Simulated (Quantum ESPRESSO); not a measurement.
# Ge (Fd-3m): phonons against volume, part 2 of 7

Which modes of Ge drive its thermal expansion?

Measurements to reproduce:
- volume expansion coefficient 16.2 1e-6/K, heat capacity C_P per formula unit 23.3 J/mol/K and bulk modulus 78 GPa near room temperature (given in “High-Throughput Prediction of Finite-Temperature Properties using the Quasi-Harmonic Approximation”, 2016, arXiv:1603.06924)

Quantum ESPRESSO 7.5; DFT PBEsol, scalar-relativistic, plane waves, GBRV ultrasoft pseudopotentials.

So far. Step 2 (Probe on a coarse mesh): The start is under 0.81 GPa at this level and looks like a metal on this mesh.

### Step 3. Relaxation

The vibrations must be taken about the equilibrium of this functional, not about the starting cell, so the structure is relaxed.

Input file relax.in:

```
 &control
    calculation='vc-relax',
    prefix='x',
    outdir='./tmp',
    pseudo_dir='./pseudo',
    tprnfor=.true.,
    tstress=.true.,
    forc_conv_thr=2.0d-05,
    etot_conv_thr=1.0d-07,
    nstep=40,
 /
 &system
    ibrav=0,
    nat=2,
    ntyp=1,
    ecutwfc=45.0,
    ecutrho=270.0,
    occupations='smearing',
    smearing='mv',
    degauss=0.02,
 /
 &electrons
    conv_thr=1.0d-11,
    mixing_beta=0.7,
    electron_maxstep=100,
 /
 &ions
 /
 &cell
    press_conv_thr=0.1,
 /
ATOMIC_SPECIES
 Ge     72.6300  Ge.upf
CELL_PARAMETERS angstrom
     0.000000000    2.828910000    2.828910000
     2.828910000    0.000000000    2.828910000
     2.828910000    2.828910000    0.000000000
ATOMIC_POSITIONS crystal
 Ge     0.000000000   0.000000000   0.000000000
 Ge     0.250000000   0.250000000   0.250000000
K_POINTS automatic
 12 12 12 0 0 0
```

On the command line:

```console
> OMP_NUM_THREADS=1 mpirun -n 8 pw.x -nk 8 -in relax.in > relax.out
```

The log of the run:

```text
[banner, memory and clock lines left out]
Program PWSCF v.7.5

     Message from routine setup:
     using ibrav=0 with symmetry is DISCOURAGED, use correct ibrav instead

     G-vector sticks info

     bravais-lattice index     =            0
     lattice parameter (alat)  =       7.5602  a.u.
     unit-cell volume          =     305.5512 (a.u.)^3
     number of atoms/cell      =            2
     number of atomic types    =            1
     number of electrons       =        28.00
     number of Kohn-Sham states=           18
     kinetic-energy cutoff     =      45.0000  Ry
     charge density cutoff     =     270.0000  Ry
     scf convergence threshold =      1.0E-11
     mixing beta               =       0.7000
     number of iterations used =            8  plain     mixing
     energy convergence thresh.=      1.0E-07
     force convergence thresh. =      2.0E-05
     press convergence thresh. =      1.0E-01
     Exchange-correlation= SLA  PW   PSX  PSC
                           (   1   4  10   8   0   0   0)
     nstep                     =           40

     celldm(1)=   7.560195  celldm(2)=   0.000000  celldm(3)=   0.000000
     celldm(4)=   0.000000  celldm(5)=   0.000000  celldm(6)=   0.000000

     crystal axes: (cart. coord. in units of alat)
               a(1) = (   0.000000   0.707107   0.707107 )
               a(2) = (   0.707107   0.000000   0.707107 )
               a(3) = (   0.707107   0.707107   0.000000 )

     reciprocal axes: (cart. coord. in units 2 pi/alat)
               b(1) = ( -0.707107  0.707107  0.707107 )
               b(2) = (  0.707107 -0.707107  0.707107 )
               b(3) = (  0.707107  0.707107 -0.707107 )

     PseudoPot. # 1 for Ge read from file:
     ./pseudo/Ge.upf
     Pseudo is Ultrasoft + core correction, Zval = 14.0
     Using radial grid of  873 points,  6 beta functions with:
                l(1) =   0
                l(2) =   0
                l(3) =   1
                l(4) =   1
                l(5) =   2
                l(6) =   2
     Q(r) pseudized with  8 coefficients,  rinner =    1.400   1.400   1.400
                                                       1.400   1.400

     atomic species   valence    mass     pseudopotential
     Ge               14.00    72.63000     Ge( 1.00)

     48 Sym. Ops., with inversion, found (24 have fractional translation)

   Cartesian axes

     site n.     atom                  positions (alat units)
         1        Ge     tau(   1) = (   0.0000000   0.0000000   0.0000000  )
         2        Ge     tau(   2) = (   0.3535534   0.3535534   0.3535534  )

     number of k points=    72  Marzari-Vanderbilt smearing, width (Ry)=  0.0200
                       cart. coord. in units 2pi/alat
        k(    1) = (   0.0000000   0.0000000   0.0000000), wk =   0.0011574
        k(    2) = (   0.0589256   0.0589256  -0.0589256), wk =   0.0092593
        k(    3) = (   0.1178511   0.1178511  -0.1178511), wk =   0.0092593
        k(    4) = (   0.1767767   0.1767767  -0.1767767), wk =   0.0092593
        k(    5) = (   0.2357023   0.2357023  -0.2357023), wk =   0.0092593
        k(    6) = (   0.2946278   0.2946278  -0.2946278), wk =   0.0092593
        k(    7) = (  -0.3535534  -0.3535534   0.3535534), wk =   0.0046296
        k(    8) = (   0.1178511   0.0000000  -0.0000000), wk =   0.0069444
        k(    9) = (   0.1767767   0.0589256  -0.0589256), wk =   0.0277778
        k(   10) = (   0.2357023   0.1178511  -0.1178511), wk =   0.0277778
        k(   11) = (   0.2946278   0.1767767  -0.1767767), wk =   0.0277778
        k(   12) = (   0.3535534   0.2357023  -0.2357023), wk =   0.0277778
        k(   13) = (  -0.2946278  -0.4124790   0.4124790), wk =   0.0277778
        k(   14) = (  -0.2357023  -0.3535534   0.3535534), wk =   0.0277778
        k(   15) = (  -0.1767767  -0.2946278   0.2946278), wk =   0.0277778
        k(   16) = (  -0.1178511  -0.2357023   0.2357023), wk =   0.0277778
[...]
Dense  grid:    22995 G-vectors     FFT dimensions: (  40,  40,  40)

     Smooth grid:    12387 G-vectors     FFT dimensions: (  36,  36,  36)

     Initial potential from superposition of free atoms

     starting charge      27.9984, renormalised to      28.0000
     Starting wfcs are   18 randomized atomic wfcs

     per-process dynamical memory:    24.5 Mb

     Self-consistent Calculation

     iteration #  1     ecut=    45.00 Ry     beta= 0.70
     Davidson diagonalization with overlap
     ethr =  1.00E-02,  avg # of iterations =  3.3

     Threshold (ethr) on eigenvalues was too large:
     Diagonalizing with lowered threshold

     Davidson diagonalization with overlap
     ethr =  1.13E-04,  avg # of iterations =  2.6

     total energy              =    -426.38000135 Ry
     estimated scf accuracy    <       0.03297095 Ry

     iteration #  2     ecut=    45.00 Ry     beta= 0.70
     Davidson diagonalization with overlap
     ethr =  1.18E-04,  avg # of iterations =  1.1

     total energy              =    -426.38103801 Ry
     estimated scf accuracy    <       0.00139038 Ry

     iteration #  3     ecut=    45.00 Ry     beta= 0.70
     Davidson diagonalization with overlap
     ethr =  4.97E-06,  avg # of iterations =  3.2

     total energy              =    -426.38111119 Ry
     estimated scf accuracy    <       0.00002317 Ry

     iteration #  4     ecut=    45.00 Ry     beta= 0.70
     Davidson diagonalization with overlap
     ethr =  8.27E-08,  avg # of iterations =  2.3

     total energy              =    -426.38111896 Ry
     estimated scf accuracy    <       0.00000250 Ry

     iteration #  5     ecut=    45.00 Ry     beta= 0.70
     Davidson diagonalization with overlap
     ethr =  8.92E-09,  avg # of iterations =  2.0

     total energy              =    -426.38111940 Ry
     estimated scf accuracy    <       0.00000005 Ry

     iteration #  6     ecut=    45.00 Ry     beta= 0.70
     Davidson diagonalization with overlap
     ethr =  1.88E-10,  avg # of iterations =  3.2

     total energy              =    -426.38111943 Ry
     estimated scf accuracy    <          5.1E-09 Ry

     iteration #  7     ecut=    45.00 Ry     beta= 0.70
     Davidson diagonalization with overlap
     ethr =  1.82E-11,  avg # of iterations =  2.0

     total energy              =    -426.38111943 Ry
     estimated scf accuracy    <          1.9E-10 Ry

     iteration #  8     ecut=    45.00 Ry     beta= 0.70
     Davidson diagonalization with overlap
     ethr =  6.86E-13,  avg # of iterations =  2.3

     End of self-consistent calculation

[...]
Ge               14.00    72.63000     Ge( 1.00)

     48 Sym. Ops., with inversion, found (24 have fractional translation)

   Cartesian axes

     site n.     atom                  positions (alat units)
         1        Ge     tau(   1) = (   0.0000000   0.0000000  -0.0000000  )
         2        Ge     tau(   2) = (   0.3542887   0.3542887   0.3542887  )

     number of k points=    72  Marzari-Vanderbilt smearing, width (Ry)=  0.0200
                       cart. coord. in units 2pi/alat
[...]
k(   65) = (  -0.2352131  -0.4704261   0.7056392), wk =   0.0277778
        k(   66) = (  -0.1764098  -0.4116229   0.6468359), wk =   0.0555556
        k(   67) = (  -0.1176065  -0.3528196   0.5880327), wk =   0.0277778
        k(   68) = (  -0.1176065  -0.4704261   0.7056392), wk =   0.0277778
        k(   69) = (  -0.0588033  -0.4116229   0.6468359), wk =   0.0555556
        k(   70) = (  -0.0000000  -0.3528196   0.5880327), wk =   0.0277778
        k(   71) = (  -0.7056392   0.2352131  -0.0000000), wk =   0.0138889
        k(   72) = (  -0.7056392   0.3528196  -0.0000000), wk =   0.0069444

     Dense  grid:    23049 G-vectors     FFT dimensions: (  40,  40,  40)

     Smooth grid:    12507 G-vectors     FFT dimensions: (  36,  36,  36)

     Initial potential from superposition of free atoms

     starting charge      27.9984, renormalised to      28.0000
     Starting wfcs are   18 randomized atomic wfcs

     per-process dynamical memory:    35.1 Mb

     Self-consistent Calculation

[...]
total energy              =    -426.38001840 Ry
[...]
iteration #  2     ecut=    45.00 Ry     beta= 0.70
     Davidson diagonalization with overlap
     ethr =  1.17E-04,  avg # of iterations =  1.0

     total energy              =    -426.38109010 Ry
     estimated scf accuracy    <       0.00137480 Ry

     iteration #  3     ecut=    45.00 Ry     beta= 0.70
     Davidson diagonalization with overlap
     ethr =  4.91E-06,  avg # of iterations =  2.1

     total energy              =    -426.38115995 Ry
     estimated scf accuracy    <       0.00002437 Ry

     iteration #  4     ecut=    45.00 Ry     beta= 0.70
     Davidson diagonalization with overlap
     ethr =  8.70E-08,  avg # of iterations =  2.0

     total energy              =    -426.38116624 Ry
     estimated scf accuracy    <       0.00000245 Ry

     iteration #  5     ecut=    45.00 Ry     beta= 0.70
     Davidson diagonalization with overlap
     ethr =  8.76E-09,  avg # of iterations =  2.0

     total energy              =    -426.38116654 Ry
     estimated scf accuracy    <       0.00000004 Ry

     iteration #  6     ecut=    45.00 Ry     beta= 0.70
     Davidson diagonalization with overlap
     ethr =  1.43E-10,  avg # of iterations =  2.1

     total energy              =    -426.38116655 Ry
     estimated scf accuracy    <          3.0E-09 Ry

     iteration #  7     ecut=    45.00 Ry     beta= 0.70
     Davidson diagonalization with overlap
     ethr =  1.08E-11,  avg # of iterations =  2.3

     total energy              =    -426.38116656 Ry
     estimated scf accuracy    <          1.8E-11 Ry

     iteration #  8     ecut=    45.00 Ry     beta= 0.70
     Davidson diagonalization with overlap
     ethr =  1.00E-13,  avg # of iterations =  3.9

     total energy              =    -426.38116656 Ry
     estimated scf accuracy    <          9.5E-12 Ry

     iteration #  9     ecut=    45.00 Ry     beta= 0.70
     Davidson diagonalization with overlap
     ethr =  1.00E-13,  avg # of iterations =  1.8

     End of self-consistent calculation

          k = 0.0000 0.0000 0.0000 (  1471 PWs)   bands (ev):

[...]
k = 0.1176-0.0000 0.0000 (  1551 PWs)   bands (ev):

[...]
k = 0.2352-0.0000 0.0000 (  1559 PWs)   bands (ev):

[...]
k = 0.0000-0.2352 0.2352 (  1558 PWs)   bands (ev):

[...]
k = 0.4116 0.0588-0.0588 (  1569 PWs)   bands (ev):

[...]
k = 0.4704 0.1176-0.1176 (  1578 PWs)   bands (ev):

[...]
k = 0.4704-0.0000 0.0000 (  1580 PWs)   bands (ev):

[...]
k = 0.5292 0.0588-0.0588 (  1579 PWs)   bands (ev):

[...]
k = 0.5880 0.0000-0.0000 (  1592 PWs)   bands (ev):

[...]
k = 0.2352 0.1176 0.0000 (  1564 PWs)   bands (ev):

[...]
k = 0.2940 0.1764-0.0588 (  1561 PWs)   bands (ev):

[...]
k = 0.3528 0.2352-0.1176 (  1571 PWs)   bands (ev):

[...]
k = 0.3528 0.1176 0.0000 (  1560 PWs)   bands (ev):

[...]
k = 0.4116 0.1764-0.0588 (  1568 PWs)   bands (ev):

[...]
k = 0.0000-0.2352 0.3528 (  1566 PWs)   bands (ev):

[...]
k = 0.4704 0.1176-0.0000 (  1566 PWs)   bands (ev):

[...]
k =-0.0588-0.5292 0.6468 (  1573 PWs)   bands (ev):

[...]
k =-0.0000-0.4704 0.5880 (  1572 PWs)   bands (ev):

[...]
k =-0.7056 0.1176-0.0000 (  1572 PWs)   bands (ev):

[...]
k =-0.2352-0.4704 0.7056 (  1564 PWs)   bands (ev):

[...]
12.5223  15.2679

          k =-0.1764-0.4116 0.6468 (  1564 PWs)   bands (ev):

[...]
12.8293  15.4497

          k =-0.1176-0.3528 0.5880 (  1566 PWs)   bands (ev):

[...]
14.2421  14.2688

          k =-0.1176-0.4704 0.7056 (  1580 PWs)   bands (ev):

[...]
13.3958  16.0148

          k =-0.0588-0.4116 0.6468 (  1578 PWs)   bands (ev):

   -16.5962 -16.5900 -16.4759 -16.4382 -16.4195 -16.3939 -16.3870 -16.3575
   -16.2428 -16.2370  -1.0620  -0.0136   4.1079   4.8540  11.1189  12.4455
    13.0811  14.4539

          k =-0.0000-0.3528 0.5880 (  1574 PWs)   bands (ev):

   -16.5969 -16.5891 -16.4787 -16.4277 -16.4251 -16.3999 -16.3858 -16.3548
   -16.2438 -16.2366  -1.2798   0.2160   3.9900   5.0671  11.3695  12.6465
    12.9724  14.2143

          k =-0.7056 0.2352-0.0000 (  1586 PWs)   bands (ev):

   -16.5918 -16.5918 -16.4673 -16.4673 -16.4023 -16.4023 -16.3666 -16.3666
   -16.2409 -16.2409  -0.5539  -0.5539   4.5193   4.5193  10.8776  10.8776
    14.7408  14.7408

          k =-0.7056 0.3528-0.0000 (  1564 PWs)   bands (ev):

   -16.5946 -16.5946 -16.4547 -16.4547 -16.4064 -16.4064 -16.3748 -16.3748
   -16.2383 -16.2383  -0.5284  -0.5284   4.3444   4.3444  12.5093  12.5093
    12.8806  12.8806

     the Fermi energy is     8.2553 ev

!    total energy              =    -426.38116656 Ry
     estimated scf accuracy    <          2.6E-15 Ry
     smearing contrib. (-TS)   =       0.00010834 Ry
     internal energy E=F+TS    =    -426.38127489 Ry

     The total energy is F=E-TS. E is the sum of the following terms:
     one-electron contribution =    -279.24828049 Ry
     hartree contribution      =     165.23054836 Ry
     xc contribution           =    -115.27269442 Ry
     ewald contribution        =    -197.09084835 Ry

     convergence has been achieved in   9 iterations

     Forces acting on atoms (cartesian axes, Ry/au):

     atom    1 type  1   force =    -0.00000000    0.00000000    0.00000000
     atom    2 type  1   force =     0.00000000   -0.00000000   -0.00000000

     Total force =     0.000000     Total SCF correction =     0.000000

     Computing stress (Cartesian axis) and pressure

          total   stress  (Ry/bohr**3)                   (kbar)     P=        0.00
   0.00000000   0.00000000   0.00000000            0.00        0.00        0.00
   0.00000000   0.00000000   0.00000000            0.00        0.00        0.00
   0.00000000   0.00000000   0.00000000            0.00        0.00        0.00

     XML data file, charge density, pseudopotentials, collected wavefunctions
```

Run time: 20 s. Hardware: 8 MPI ranks of Arm Neoverse V2, shared host; 2.6 min of CPU time.

Step by step:

```
step  energy less that of the first step (eV)  largest force (eV/Å)  volume (Å³)
   1                                   0.0000                0.0000        45.28
   2                                  -0.0002                0.0000        45.38
   3                                  -0.0004                0.0000        45.49
   4                                  -0.0004                0.0000        45.56
   5                                  -0.0004                0.0000        45.56
   6                                  -0.0006                0.0000        45.56
```

```
conventional cell, symmetrised  before  after  change
                         a (Å)   5.658  5.670  +0.2 %
                         b (Å)   5.658  5.670  +0.2 %
                         c (Å)   5.658  5.670  +0.2 %
              volume (Å³/atom)   22.64  22.78  +0.6 %
```

The relaxed structure:

```
CELL_PARAMETERS angstrom
0.00000 2.83479 2.83479
2.83479 0.00000 2.83479
2.83479 2.83479 0.00000
ATOMIC_POSITIONS crystal
Ge 0.00000 0.00000 0.00000
Ge 0.25000 0.25000 0.25000
```

This step gave:

```yaml
volume_per_atom: 22.78 Å³
pressure: 0 GPa
```

After the last step pw.x solved the final cell once more on a basis chosen for it, which moves the energy without moving the atoms.

[end of part 2 of 7]

[Logs are printed without paths, hosts, clocks, repeated set-up lines and the standing remarks that a program may print on its own settings, such as how far it seeks lower states.]

[Hosts, paths, dates, database ids (printed as entryN), source tags and the programs' standing remarks are cut or masked in the printed files.]

[A step with changed settings may run another functional than the one named; its input shows which.]

[Pressures of single members of a volume series are the stress at the run's cutoff; with an incomplete basis they can lie off −dE/dV of the same runs, and they are not shown converged.]
